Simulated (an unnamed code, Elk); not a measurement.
## CdF2 (model structure): what the settings do to the optical spectrum

How far do the settings move the optical read-outs of CdF2 (model structure)? The cell was made here by substitution or stacking, whether or not such a phase is known. The cell is first relaxed with the unnamed code.

Method: DFT, PBE, all-electron APW+lo, Dirac cores, scalar-relativistic bands, independent-particle optical response without local fields, in Elk 11.2.3 (patched build).

### Step 1. The starting structure

The cell holds 3 atoms: 1 Cd and 2 F. Its edges and angles: a = 3.128 Å, b = 3.128 Å, c = 28.211 Å, α = 90.0°, β = 90.0°, γ = 90.0°. All Cl replaced by F in a single layer of CdCl2. Vacuum lies along c. The height across the vacuum is the one that the program set for its solve, not the one typed.

### Step 2. Relaxation

The structure was built or cut out here, so it is relaxed before any spectrum is computed.

This step: DFT, PBE, plane-wave PAW, default files, scalar-relativistic, relaxation (unnamed code).

Contents of input.yaml:

```yaml
crystal:
  lattice:
    - [3.12810118, 0.0, 0.0]
    - [0.0, 3.12810118, 0.0]
    - [0.0, 0.0, 18.87485745]
  atoms:
    - { symbol: Cd, position: [0.0, 0.0, 0.5] }
    - { symbol: F, position: [0.5, 0.0, 0.44157016] }
    - { symbol: F, position: [0.0, 0.5, 0.55842984] }
  periodic: [true, true, false]
kpoints:
  mp_grid: { grid: [7, 7, 1] }
scf:
  occupations: { method: fermi_dirac, width: 0.05 }
hamiltonian:
  xc: pbe
output:
  forces: true
  stress: true
relax:
  f_tol: 0.02
  max_steps: 50
  cell: {}
```

Run with:

```console
dft run input.yaml --threads 4 --pin off --max-ram 8192MiB --backend cpu --events-out ev --progress --plain --runs-dir out
```

Numbers of over 12 decimals in the logs are rounded to 6 here.

The log of the run:

```text
[...]
--- Relaxed structure (13 steps of the walk, 13 accepted, 4 SCFs on fresh bases) ---
  F+E_penalty+E_count = -9871.50708516 eV   max|allowed force component| = 1.376e-3 eV/Å   (the final SCF, on the basis selected at the relaxed cell)
  cell:  # Å, volume = 420.7503 Å³
    - [3.861888, 0, 0]
    - [0, 3.861888, 0.0]
    - [0, 0.0, 28.211420]
  atoms:
    - { symbol: Cd, position: [0, 0, 0.334525] }
    - { symbol: F, position: [0.500000, 0, 0.301332] }
    - { symbol: F, position: [0, 0.500000, 0.367718] }
[key lines of the parts left out:]
SCF converged after 6 iterations
Free energy (F): -9871.507085 eV
Fermi energy:    -6.473572 eV
P = ½ c Tr σ = 0.0129 N/m
```

Wall time 23 s (4 threads of Arm Neoverse V2, shared host); peak memory 0.64 GiB.

With the open boundary the program solves in a cell lengthened to 28.2 Å along the normal; volumes below are of that cell.

Step by step:

```csv
step,energy less that of the first step (eV),largest force component (eV/Å),volume (Å³)
1,0.0000,4.5251,276.05
2,-1.4026,1.2588,303.74
3,-1.6333,0.3303,326.29
4,-1.6527,0.0777,342.06
5,-1.6558,0.0499,339.14
6,-1.6564,0.0001,338.69
7*,-1.8131,0.0069,338.69
8,-1.8888,0.0023,359.68
9,-1.9148,0.0601,391.02
10,-1.9150,0.0193,391.43
11,-1.9149,0.0002,391.59
12*,-1.9861,0.0001,391.59
13,-1.9943,0.0237,413.59
14,-1.9924,0.0004,417.28
15*,-2.0088,0.0003,417.28
16,-2.0078,0.0014,420.75
17*,-2.0093,0.0014,420.75
```

Relaxation steps marked * repeat the geometry before them on a plane-wave basis chosen anew for their cell, so energy and pressure can jump there.

Forces are held to the 8 operations that the run works with; a distortion that breaks them can't arise in this run.

| cell as run | before | after | change |
| --- | --- | --- | --- |
| a (Å) | 3.128 | 3.862 | +23.5 % |
| b (Å) | 3.128 | 3.862 | +23.5 % |

The atoms that moved most (Å, along periodic axes as changes of fractional coordinates times the final cell, across vacuum about the mean position):

| atom | dx | dy | dz | length |
| --- | --- | --- | --- | --- |
| F3 | 0.000 | 0.000 | -0.166 | 0.166 |
| F2 | 0.000 | 0.000 | 0.166 | 0.166 |

Final coordinates:

```xyz
3
Lattice="3.8619 0.0000 0.0000 0.0000 3.8619 0.0000 0.0000 0.0000 28.2114" Properties=species:S:1:pos:R:3
Cd    0.0000    0.0000    9.4374
F     1.9309    0.0000    8.5010
F     0.0000    1.9309   10.3738
```

The relaxation ends with a largest force component of 0.0014 eV/Å.

### Step 3. Ground state

The self-consistent density comes first; it also tells whether there is a gap, which decides the occupations and the need for a Drude term.

This step: DFT, PBE, all-electron APW+lo, Dirac cores, scalar-relativistic bands, ground state (Elk 11.2.3 (patched build)).

The cell differs from the one that the last finished run ended in (c 28.211 → 18.875 Å).

Contents of elk.in:

```
tasks
  0
  120

xctype
  20

nempty
  30

lorbcnd
  .true.

rgkmax
  7.0

swidth
  0.0018375

maxscl
  100

epsengy
  1e-05

sppath
  './'

avec
  7.297911556150 0.000000000000 0.000000000000
  0.000000000000 7.297911556150 0.000000000000
  0.000000000000 0.000000000000 35.668311221852

atoms
  2
  'Cd.in'
  1
  1.000000000000 0.000000000000 0.500000000000   0.000 0.000 0.000
  'F.in'
  2
  0.500000000000 0.000000000000 0.450388090700   0.000 0.000 0.000
  0.000000000000 0.500000000000 0.549611909300   0.000 0.000 0.000

ngridk
  15 15 1
```

Run with:

```console
OMP_NUM_THREADS=4 elk
```

The log of the run:

```text
┌─────────────────────────┐
│ Elk code version 11.2.3 │
└─────────────────────────┘

All units are atomic (Hartree, Bohr, etc.)

┌─────────────────────────────────────────────────┐
│ Ground-state run starting from atomic densities │
└─────────────────────────────────────────────────┘

Lattice vectors :
   7.297911556       0.000000000       0.000000000
   0.000000000       7.297911556       0.000000000
   0.000000000       0.000000000       35.66831122

Reciprocal lattice vectors :
  0.8609566256       0.000000000       0.000000000
[...]
species : 2 (F)
   atom 1                    :    8.529908968     ( -0.2834958726E-06)
   atom 2                    :    8.529908968     ( -0.2834958726E-06)
 total in muffin-tins        :    62.88044025
 total calculated charge     :    65.99829721
 total charge                :    66.00000000
 error                       :   0.1702794327E-02

┌──────────────────────────────┐
│ Self-consistent loop stopped │
└──────────────────────────────┘

Warning : core states of species 1 leak from the muffin-tin :   0.1449632209E-02

Warning : the occupied levels lie far from the species files' linearisation energy :   0.5155588832

Wrote STATE.OUT
[key lines of the parts left out:]
total energy                :     -5795.8471684675
```

This step gave:

| Item | Value |
| --- | --- |
| total energy | -5796 Ha |
| Fermi energy | -6.065 eV |
| DOS at the Fermi level | 2.00e-9 states/eV/cell |
| gap on the k-mesh | 3.828 eV |
| direct gap on the mesh | 3.959 eV |

There is a gap, 3.83 eV on this mesh (points off the mesh can give less), so no carriers' term is needed.

### Step 4. Independent particles

The spectrum is a sum over vertical transitions between filled and empty bands at the fixed density, so many empty bands are needed.

This step: DFT, PBE, all-electron APW+lo, Dirac cores, scalar-relativistic bands, independent-particle optical response without local fields (Elk 11.2.3 (patched build)).

Edit elk.in of step 3 so:

```diff
@@ -1,4 +1,7 @@
 tasks
-  0
-  120
+  121
+
+optcomp
+  1 1
+  3 3
 
@@ -17,9 +20,7 @@
 swidth
-  0.0018375
+  0.0073499
 
-maxscl
-  100
-
-epsengy
-  1e-05
+wplot
+  400 100 0
+  0.0 0.55124
```

Run with:

```console
OMP_NUM_THREADS=4 elk
```

The log of the run:

```text
┌─────────────────────────────────┐
│ Elk code version 11.2.3 started │
└─────────────────────────────────┘

Info(readinput): the functional depends on the density's gradient
 muffin-tin radial points multiplied by    2.00000
 (not where nrmtscf is given)

┌────────────────────┐
│ Current task : 121 │
└────────────────────┘
Info(checkmt): changed muffin-tin radius of species 1 (Cd) from   2.6000 to   2.2639
Info(checkmt): changed muffin-tin radius of species 2 (F) from   2.0000 to   1.7415

Info(findsymcrys): atomic basis shift (lattice) :
   0.000000000       0.000000000      0.5000000000
See GEOMETRY.OUT for new atomic positions

Info(dielectric):
 dielectric tensor written to EPSILON_ij.OUT
 optical conductivity written to SIGMA_ij.OUT
 for components
  i = 1, j = 1
  i = 3, j = 3

┌──────────────────┐
│ Elk code stopped │
└──────────────────┘
```

This step gave:

- static polarisability along x: 0.4156 Å
- strongest absorbance peak: 13.90 eV
- peak absorbance: 3.473 %

Values under the direct gap are tails of Lorentzian lines. Absorbance of the free sheet, E ∥ x against photon energy; read off at these points:

photon energy (eV), absorbance of the free sheet, E ∥ x (%) and a bar:
```
     0.00       0.00 
     0.50       0.00 
     1.00       0.00 
     1.50       0.00 
     2.00       0.01 
     2.50       0.02 
     3.00       0.04 
     3.50       0.10 #
     4.00       0.52 #####
     4.50       1.08 #########
     5.00       1.11 ##########
     5.50       1.23 ###########
     6.00       1.27 ###########
     6.50       1.46 #############
     6.79       1.55 #############
     7.00       1.43 ############
     7.50       1.31 ###########
     8.00       1.13 ##########
     8.50       1.56 #############
     9.00       1.89 ################
     9.50       2.50 ######################
    10.00       2.95 #########################
    10.50       2.84 #########################
    11.00       2.73 ########################
    11.50       2.38 #####################
    12.00       2.50 ######################
    12.50       2.63 #######################
    13.00       2.64 #######################
    13.50       3.30 #############################
    13.91       3.47 ##############################
    14.00       3.39 #############################
    14.50       2.76 ########################
```

### Step 5. RPA with local fields

Local fields let the induced charge screen the field inside the cell, which as a rule lowers ε, most along directions where the density is uneven.

This step: DFT, PBE, all-electron APW+lo, Dirac cores, scalar-relativistic bands, RPA, optical limit (Elk 11.2.3 (patched build)).

Edit elk.in of step 4 so:

```diff
@@ -1,3 +1,9 @@
 tasks
-  121
+  320
+
+fxctype
+  1
+
+gmaxrf
+  2.2
```

Run with:

```console
OMP_NUM_THREADS=4 elk
```

The log of the run:

```text

```

The run was cut off at its time limit.

### Step 6. Loss at finite momentum

The inverse dielectric function at finite momentum is what electrons and inelastic X-rays measure.

This step: DFT, PBE, all-electron APW+lo, Dirac cores, scalar-relativistic bands, RPA, finite momentum transfer (Elk 11.2.3 (patched build)).

Edit elk.in of step 5 so:

```diff
@@ -9,5 +9,4 @@
 
-optcomp
-  1 1
-  3 3
+vecql
+  0.266666666667 0.000000000000 0.000000000000
 
@@ -30,3 +29,3 @@
   400 100 0
-  0.0 0.55124
+  0.0 1.10248
```

Run with:

```console
OMP_NUM_THREADS=4 elk
```

The log of the run:

```text

```

The run was cut off at its time limit.

### Step 7. Outcome

```
static polarisability along x : 0.416 Å
strongest absorbance peak     : 13.9 eV
peak absorbance               : 3.47 %
```

In words: In the base run the highest peak of the absorbance is 3.5 % of normally incident light, at 13.90 eV (E ∥ x, up to 15 eV). Excitons and phonon-assisted transitions are missing, and so are local fields; PBE gaps are as a rule too small, which pulls the onset down and the polarisability up. The sum runs over mesh points, so small or evenly spaced maxima can still be ripples of the mesh. In the base run the cell is 18.9 Å high, and the in-plane polarisability is (ε − 1) times that height over 4π; a run in another cell uses its own height. Besides steps told in other documents, this task had 3 steps that ran out of time; those not told in a step above aren't shown.

[Machine, clock and banner lines and Python warnings are left out of the logs.]

[Logs are printed without paths, hosts, clocks, repeated set-up lines and the standing remarks that a program may print on its own settings, such as how far it seeks lower states.]

[Hosts, paths, dates, database ids (printed as entryN), source tags and the programs' standing remarks are cut or masked in the printed files.]
